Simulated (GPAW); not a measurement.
**Optical response of Mg2Ge**

Aim: the dielectric function of Mg2Ge, and the optical constants that follow from it. The cell comes from an older database entry, whose edges can differ from later determinations, mostly by under a per cent.

Main program and level: GPAW 26.7.0; DFT, PBE, plane-wave PAW (GPAW data sets), scalar-relativistic, RPA, optical limit.

The database entry behind the starting cell differs from later determinations by our own check (0.1 to 0.3 % short, probably kX units), so it need not match the best structure at ambient conditions.

## 1. The starting structure

The structure is cubic, space group Fm-3m (No. 225). The conventional cell has a = 6.378 Å, b = 6.378 Å, c = 6.378 Å, α = 90.00°, β = 90.00°, γ = 90.00°. Nearest to Ge lie 8 Mg at 2.76 Å. Nearest to Mg lie 4 Ge at 2.76 Å. Farther neighbours are not listed.

Coordinates:

```cif
data_structure
_symmetry_space_group_name_H-M 'Fm-3m'
_symmetry_Int_Tables_number 225
_cell_length_a 6.3780
_cell_length_b 6.3780
_cell_length_c 6.3780
_cell_angle_alpha 90.000
_cell_angle_beta 90.000
_cell_angle_gamma 90.000
_cell_volume 259.45
loop_
_atom_site_label
_atom_site_type_symbol
_atom_site_symmetry_multiplicity
_atom_site_Wyckoff_symbol
_atom_site_fract_x
_atom_site_fract_y
_atom_site_fract_z
_atom_site_occupancy
Ge1 Ge 4 a 0.00000 0.00000 0.00000 1
Mg1 Mg 8 c 0.25000 0.25000 0.75000 1
```

## 2. Ground state

The self-consistent density comes first; it also tells whether there is a gap, which decides the occupations and the need for a Drude term.

This step: DFT, PBE, plane-wave PAW (GPAW data sets), scalar-relativistic, ground state (GPAW 26.7.0).

gs.py

```python
from ase import Atoms
from ase.dft.bandgap import bandgap
from gpaw import GPAW, PW, FermiDirac

atoms = Atoms(['Ge', 'Mg', 'Mg'],
              cell=[[0.000000000000, 3.189000000000, 3.189000000000],
                    [3.189000000000, 0.000000000000, 3.189000000000],
                    [3.189000000000, 3.189000000000, 0.000000000000]],
              scaled_positions=[[0.000000000000, 0.000000000000, 0.000000000000],
                                [0.750000000000, 0.750000000000, 0.750000000000],
                                [0.250000000000, 0.250000000000, 0.250000000000]],
              pbc=[True, True, True])
atoms.calc = GPAW(mode=PW(500), xc='PBE', kpts={'size': (6, 6, 6), 'gamma': True},
                  occupations=FermiDirac(0.05), maxiter=150, txt='gs.txt')
print('energy (eV)', atoms.get_potential_energy())
print('Fermi level (eV)', atoms.calc.get_fermi_level())
print('valence electrons', atoms.calc.get_number_of_electrons())
print('gap (eV)', bandgap(atoms.calc, output=None)[0])
print('direct gap (eV)', bandgap(atoms.calc, direct=True, output=None)[0])
atoms.calc.write('gs.gpw')
```

Started as:

```console
$ OMP_NUM_THREADS=1 python gs.py
```

Numbers of over 12 decimals in the logs are rounded to 6 here.

The program printed:

```text
__  _  _
 | _ |_)|_||  |
 |__||  | ||/\| - 26.7.0

Versions:
  Python: 3.12.14
  ASE:    3.29.0
  Numpy:  2.5.5
  Scipy:  1.18.1
  Libxc:  7.0.0

Input parameters:
  mode=PW(ecut=500.0),
  kpts=MonkhorstPack(size=(6, 6, 6), gamma=True),
  maxiter=150,
  occupations=Occupations(name='fermi-dirac', width=0.05, fixmagmom=False),
  xc=XC(name='PBE')

Diagonalizing LCAO Hamiltonian
Converting LCAO to pw mode

                      Mg

            Mg

       Ge

Atoms  # Å, Bohr magnetons
|   | symbol |        x |        y |        z |    initial magnetic moments |
| 0 |     Ge | 0.000000 | 0.000000 | 0.000000 | ( 0.0000,  0.0000,  0.0000) |
| 1 |     Mg | 4.783500 | 4.783500 | 4.783500 | ( 0.0000,  0.0000,  0.0000) |
| 2 |     Mg | 1.594500 | 1.594500 | 1.594500 | ( 0.0000,  0.0000,  0.0000) |

Unit cell  # Å
| periodic |        x |        y |        z |  lengths |    angles |
|      yes | 0.000000 | 3.189000 | 3.189000 | 4.509927 | 60.000000 |
|      yes | 3.189000 | 0.000000 | 3.189000 | 4.509927 | 60.000000 |
|      yes | 3.189000 | 3.189000 | 0.000000 | 4.509927 | 60.000000 |

Number of symmetries: 48
Symmetry operations  # r_c * U_cc + t_c -> r_c
|    | kind |            matrix            |
|  0 |  σ   |  1, 0, 0,  1, 0,-1,  1,-1, 0 |
|  1 |  C2  |  1, 0, 0,  1,-1, 0,  1, 0,-1 |
|  2 |  E   |  1, 0, 0,  0, 1, 0,  0, 0, 1 |
|  3 |  σ   |  1, 0, 0,  0, 0, 1,  0, 1, 0 |
|  4 |  C4  |  1, 0,-1,  1, 0, 0,  1,-1, 0 |
|  5 |  S6  |  1, 0,-1,  1,-1, 0,  1, 0, 0 |
|  6 |  σ   |  1, 0,-1,  0, 1,-1,  0, 0,-1 |
|  7 |  C3  |  1, 0,-1,  0, 0,-1,  0, 1,-1 |
|  8 |  S6  |  1,-1, 0,  1, 0, 0,  1, 0,-1 |
|  9 |  C4  |  1,-1, 0,  1, 0,-1,  1, 0, 0 |
| 10 |  C3  |  1,-1, 0,  0,-1, 1,  0,-1, 0 |
| 11 |  σ   |  1,-1, 0,  0,-1, 0,  0,-1, 1 |
| 12 |  σ   |  0, 1, 0,  1, 0, 0,  0, 0, 1 |
| 13 |  C4  |  0, 1, 0,  0, 1,-1, -1, 1, 0 |
| 14 |  C3  |  0, 1, 0,  0, 0, 1,  1, 0, 0 |
| 15 |  S6  |  0, 1, 0, -1, 1, 0,  0, 1,-1 |
| 16 |  C2  |  0, 1,-1,  1, 0,-1,  0, 0,-1 |
| 17 |  σ   |  0, 1,-1,  0, 1, 0, -1, 1, 0 |
| 18 |  S4  |  0, 1,-1,  0, 0,-1,  1, 0,-1 |
| 19 |  C4  |  0, 1,-1, -1, 1, 0,  0, 1, 0 |
| 20 |  C3  |  0, 0, 1,  1, 0, 0,  0, 1, 0 |
| 21 |  σ   |  0, 0, 1,  0, 1, 0,  1, 0, 0 |
| 22 |  S6  |  0, 0, 1,  0,-1, 1, -1, 0, 1 |
| 23 |  C4  |  0, 0, 1, -1, 0, 1,  0,-1, 1 |
| 24 |  S4  |  0, 0,-1,  1, 0,-1,  0, 1,-1 |
| 25 |  C3  |  0, 0,-1,  0, 1,-1,  1, 0,-1 |
| 26 |  C2  |  0, 0,-1,  0,-1, 0, -1, 0, 0 |
| 27 |  S6  |  0, 0,-1, -1, 0, 0,  0,-1, 0 |
| 28 |  S4  |  0,-1, 1,  1,-1, 0,  0,-1, 0 |
| 29 |  C4  |  0,-1, 1,  0, 0, 1, -1, 0, 1 |
| 30 |  C2  |  0,-1, 1,  0,-1, 0,  1,-1, 0 |
| 31 |  σ   |  0,-1, 1, -1, 0, 1,  0, 0, 1 |
| 32 |  C3  |  0,-1, 0,  1,-1, 0,  0,-1, 1 |
| 33 |  S6  |  0,-1, 0,  0, 0,-1, -1, 0, 0 |
| 34 |  S4  |  0,-1, 0,  0,-1, 1,  1,-1, 0 |
| 35 |  C2  |  0,-1, 0, -1, 0, 0,  0, 0,-1 |
| 36 |  C2  | -1, 1, 0,  0, 1, 0,  0, 1,-1 |
| 37 |  S6  | -1, 1, 0,  0, 1,-1,  0, 1, 0 |
| 38 |  S4  | -1, 1, 0, -1, 0, 1, -1, 0, 0 |
| 39 |  C3  | -1, 1, 0, -1, 0, 0, -1, 0, 1 |
| 40 |  S6  | -1, 0, 1,  0, 0, 1,  0,-1, 1 |
| 41 |  C2  | -1, 0, 1,  0,-1, 1,  0, 0, 1 |
| 42 |  C3  | -1, 0, 1, -1, 1, 0, -1, 0, 0 |
| 43 |  S4  | -1, 0, 1, -1, 0, 0, -1, 1, 0 |
| 44 |  C2  | -1, 0, 0,  0, 0,-1,  0,-1, 0 |
| 45 |  i   | -1, 0, 0,  0,-1, 0,  0, 0,-1 |
| 46 |  σ   | -1, 0, 0, -1, 1, 0, -1, 0, 1 |
| 47 |  C2  | -1, 0, 0, -1, 0, 1, -1, 1, 0 |

BZ-sampling:
  Number of BZ points: 216
  Number of IBZ points: 16

  Monkhorst-Pack size: [6, 6, 6]
  Monkhorst-Pack shift: [0.083333, 0.083333, 0.083333]

K-points  # in reciprocal-cell coordinates
|     |                                coordinates |     weight |
|   0 | (  0.00000000,   0.00000000,   0.00000000) | 0.00462963 |
|   1 | (  0.16666667,   0.16666667,   0.00000000) | 0.02777778 |
|   2 | (  0.16666667,   0.16666667,   0.16666667) | 0.03703704 |
|   3 | (  0.33333333,   0.16666667,   0.16666667) | 0.05555556 |
|   4 | (  0.33333333,   0.33333333,  -0.33333333) | 0.05555556 |
|   5 | (  0.33333333,   0.33333333,   0.00000000) | 0.02777778 |
|   6 | (  0.33333333,   0.33333333,   0.16666667) | 0.11111111 |
|   7 | (  0.33333333,   0.33333333,   0.33333333) | 0.03703704 |
|   8 | (  0.50000000,   0.33333333,  -0.33333333) | 0.11111111 |
|   9 | (  0.50000000,   0.33333333,  -0.16666667) | 0.05555556 |
| ... |                                            |            |
|  15 | (  0.50000000,   0.50000000,   0.50000000) | 0.01851852 |

Plane wave coefficients: 1676
Cutoff: 500.0 eV

Spin-components: 1 (collinear spins)
Bands:           19
Projectors:      15
Spin-degeneracy: 2
Datatype:        complex128

Parallelization:
  kpt:    1
  domain: 1
  band:   1

Density:
  Valence electrons: 24.0
  Components: 1
  Grid points: [24 24 24]
  Charge: 0.0  # |e|

Potential:
  Grid points: [24 24 24]

species:
  Ge:
    name:    Germanium
    id:
    Z:       32.0
    valence: 4
    core:    28
    charge:  0.0  # [|e|]
    compensation charges:
      type: gauss
      rc: 0.32  # [Å]
      lmax: 2
    cutoffs:
      filter: 1.77  # [Å]
      core: 3.42  # [Å]
    projectors
    | kind |    occ | energy [eV] | rcut [Å] |
    |   4s |  2.000 |     -11.726 |    1.005 |
    |   4p |  2.000 |      -3.896 |    1.005 |
    |    s |        |      15.485 |    1.005 |
    |    p |        |      23.315 |    1.005 |
    |    d |        |       0.000 |    1.005 |

    Using partial waves for Ge as LCAO basis

  Mg:
    name:    Magnesium
    id:
    Z:       12.0
    valence: 10
    core:    2
    charge:  0.0  # [|e|]
    compensation charges:
      type: gauss
      rc: 0.33  # [Å]
      lmax: 2
    cutoffs:
      filter: 1.86  # [Å]
      core: 0.54  # [Å]
    projectors
    | kind |    occ | energy [eV] | rcut [Å] |
    |   2s |  2.000 |     -79.840 |    1.090 |
    |   3s |  2.000 |      -4.705 |    1.090 |
    |   2p |  6.000 |     -46.613 |    1.085 |
    |   3p |  0.000 |      -1.330 |    1.085 |
    |    d |        |       0.000 |    1.037 |

    Using partial waves for Mg as LCAO basis

Reference energy: -67996.927630  # eV

eigensolver:
  PPCG
  Converge bands: occupied
  niter=2

density mixing:
  MSR1-Mixer
  Pratt-step length: 0.05
  Maximum mixing coefficient: 0.75
  Old densities: 10
  SVD Regularization: 0.005
  Good broyden scale: 1.0
  Trust region scale: 1.0
  Backstep threshold: 4.0
  History deletion threshold: 6.0
  Fourier metric: weight=20.0, sigma=0.015

occupation numbers:
  Fermi-Dirac:
    width: 0.0500  # eV

poisson solver:
  ecut: 4000.0  # eV

xc functional:
  name: PBE with 2 nearest neighbor stencil

convergence criteria:
- Maximum [total energy] change in last 3 cyles: 0.0005 eV / valence electron
- Maximum integral of absolute [dens]ity change: 0.0001 electrons / valence electron
- Maximum integral of absolute [eigenst]ate change: 4e-08 eV^2 / valence electron
maximum number of iterations: 150

SCF iterations
|iter     |      energy | eigst |  dens |
|iter:   1||   -8.834302 | +0.17 |       |
|iter:   2||   -8.772851 | -1.84 | -1.17 |
|iter:   3||   -8.517339 | -1.57 | -1.20 |
|iter:   4||   -8.520777 | -3.00 | -1.84 |
|iter:   5||   -8.521449c| -3.79 | -2.29 |
|iter:   6||   -8.521459c| -5.17 | -3.53 |
|iter:   7||   -8.521461c| -6.24 | -3.92 |
|iter:   8||   -8.521461c| -7.40c| -4.86c|

Converged in 8 steps
SCF loop duration: 8.223 s (1.028 s/step)
Energy contributions relative to reference atoms: (reference = -67996.927630)

Energy contributions:
  Kinetic:          10.628606
  Coulomb:          -6.356263
  Zero:             -0.050560
  External:          0.000000
  Xc:              -12.742442
  Entropy:          -0.001603
  Spinorbit:         0.000000
  ----------------------------
  Free energy:      -8.522263
  Extrapolated:     -8.521461

dipole moment: (-20.793752, -20.793752, -20.793752)  # |e|*Ang

Fermi level: 4.620
Eigenvalues  # (at kpt = [0.000, 0.000, 0.000])
| band index |      eig [eV] | occ [0-2] |
|          0 |       -71.667 |     2.000 |
|        ... |               |           |
|          4 |       -38.450 |     2.000 |
|          5 |       -38.436 |     2.000 |
|          6 |       -38.436 |     2.000 |
|          7 |       -38.436 |     2.000 |
|          8 |        -5.192 |     2.000 |
|          9 |         4.555 |     1.569 |
|         10 |         4.555 |     1.569 |
|         11 |         4.555 |     1.569 |
|         12 |         5.635 |     0.000 |
|         13 |         7.360 |     0.000 |
|         14 |         7.360 |     0.000 |
|         15 |         7.360 |     0.000 |
|         16 |        10.752 |     0.000 |
|         17 |        11.637 |     0.000 |
|         18 |        11.637 |     0.000 |

Gap: 0.126 eV
Transition (v -> c):
  (s=0, k=0, n=11, [0.00, 0.00, 0.00]) -> (s=0, k=12, n=12, [0.50, 0.50, 0.00])
Direct/indirect transitions are different
Direct gap: 1.080 eV
Transition at: (s=0, k=0, n=11, [0.00, 0.00, 0.00])

--- standard output ---
energy (eV) -8.521461
Fermi level (eV) 4.619851
valence electrons 24.0
gap (eV) 0.125709
direct gap (eV) 1.079950
```

The job ended after 10 s (1 thread of Arm Neoverse V1, shared host; peak memory 0.15 GiB).

Read-outs, printed or worked out from the files:

- energy: -8.521 eV
- Fermi energy: 4.620 eV
- electrons: 24

The gap, 0.13 eV, is so small that the occupations stay smeared, and the carriers that the smearing makes get a Drude term.

## 3. Bands for the response

At the fixed density, many empty bands are solved on the mesh of the response, since the spectrum sums over them.

This step: DFT, PBE, plane-wave PAW (GPAW data sets), scalar-relativistic, bands at fixed density (GPAW 26.7.0).

nscf.py

```python
from ase.dft.bandgap import bandgap
from gpaw import GPAW, FermiDirac

calc = GPAW('gs.gpw').fixed_density(kpts={'size': (12, 12, 12), 'gamma': True}, nbands=49, convergence={'bands': 43},
                                    occupations=FermiDirac(0.05), txt='nscf.txt')
print('gap (eV)', bandgap(calc, output=None)[0])
print('direct gap (eV)', bandgap(calc, direct=True, output=None)[0])
print('top band over the Fermi level (eV)', min(calc.get_eigenvalues(kpt=k)[42] for k in range(len(calc.get_ibz_k_points()))) - calc.get_fermi_level())
calc.write('full.gpw', mode='all')
```

Started as:

```console
$ OMP_NUM_THREADS=1 python nscf.py
```

The program printed:

```text
Diagonalizing LCAO Hamiltonian
Converting LCAO to pw mode
convergence criteria:
- Maximum integral of absolute [eigenst]ate change: 4e-08 eV^2 / valence electron
maximum number of iterations: 150

SCF iterations
|iter     |      energy | eigst |  dens |
|iter:   1||             | +3.56 |       |
|iter:   2||             | +2.35 |       |
|iter:   3||             | +1.58 |       |
|iter:   4||             | +0.68 |       |
|iter:   5||             | -0.24 |       |
|iter:   6||             | -1.12 |       |
|iter:   7||             | -1.99 |       |
|iter:   8||             | -2.88 |       |
|iter:   9||             | -3.75 |       |
|iter:  10||             | -4.63 |       |
|iter:  11||             | -5.48 |       |
|iter:  12||             | -6.32 |       |
|iter:  13||             | -7.04 |       |
|iter:  14||             | -7.49c|       |
SCF steps: 14
  __  _  _
 | _ |_)|_||  |
 |__||  | ||/\| - 26.7.0

Versions:
  Python: 3.12.14
  ASE:    3.29.0
  Numpy:  2.5.5
  Scipy:  1.18.1
  Libxc:  7.0.0

Input parameters:
  mode=PW(ecut=500.0),
  convergence={'bands': 43},
  gpts=array([24, 24, 24]),
  kpts=MonkhorstPack(size=(12, 12, 12), gamma=True),
  maxiter=150,
  nbands=49,
  occupations=Occupations(name='fermi-dirac', width=0.05, fixmagmom=False),
  parallel={},
  xc=XC(name='PBE')

--- standard output ---
gap (eV) 0.125709
direct gap (eV) 1.079950
top band over the Fermi level (eV) 27.103684
```

Elapsed: 2.5 min, on 1 thread; peak memory 0.27 GiB.

(Part 1 of 2 ends here.)

[Machine, clock and banner lines and Python warnings are left out of the logs.]

[Logs are printed without paths, hosts, clocks, repeated set-up lines and the standing remarks that a program may print on its own settings, such as how far it seeks lower states.]

[Hosts, paths, dates, database ids (printed as entryN), source tags and the programs' standing remarks are cut or masked in the printed files.]
